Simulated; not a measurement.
PtSeS sheet (P3m1):

```
CELL_PARAMETERS angstrom
3.66015 0.00000 0.00000
-1.83008 3.16978 0.00000
0.00000 0.00000 28.68025
ATOMIC_POSITIONS crystal
Pt 0.33333 0.66667 0.32459
Se 0.66667 0.33333 0.27800
S 0.00000 0.00000 0.36660
```

Q: How large are the leading components of χ(2) far below the gap, by density functional theory with PBE, without spin-orbit coupling?

A: By program:

```tsv
component	unnamed code, PBE, with local fields (nm·pm/V)
xxy	49.0
xxz	9.0
yyy	49.0
yyz	9.0
```

Sizes are given without sign. The space group P3m1 has no centre of inversion. A semilocal gap that is too small makes χ(2) too large.

Note: cells built here by substitution need not match a known phase.

What the underlying runs cost (PBE, PtSeS, 3 atoms, cutoff 420 eV), all on 4 threads of Intel Xeon 6975P-C (Granite Rapids), shared host:

| run | k-mesh | wall time |
| --- | --- | --- |
| cell relaxation | 9×9×1 | 12 s |
| SCF and bands | 8×8×1 | 4.9 s |
| dielectric response | 8×8×1 | 5.8 min |

[Logs are printed without paths, hosts, clocks, repeated set-up lines and the standing remarks that a program may print on its own settings, such as how far it seeks lower states.]
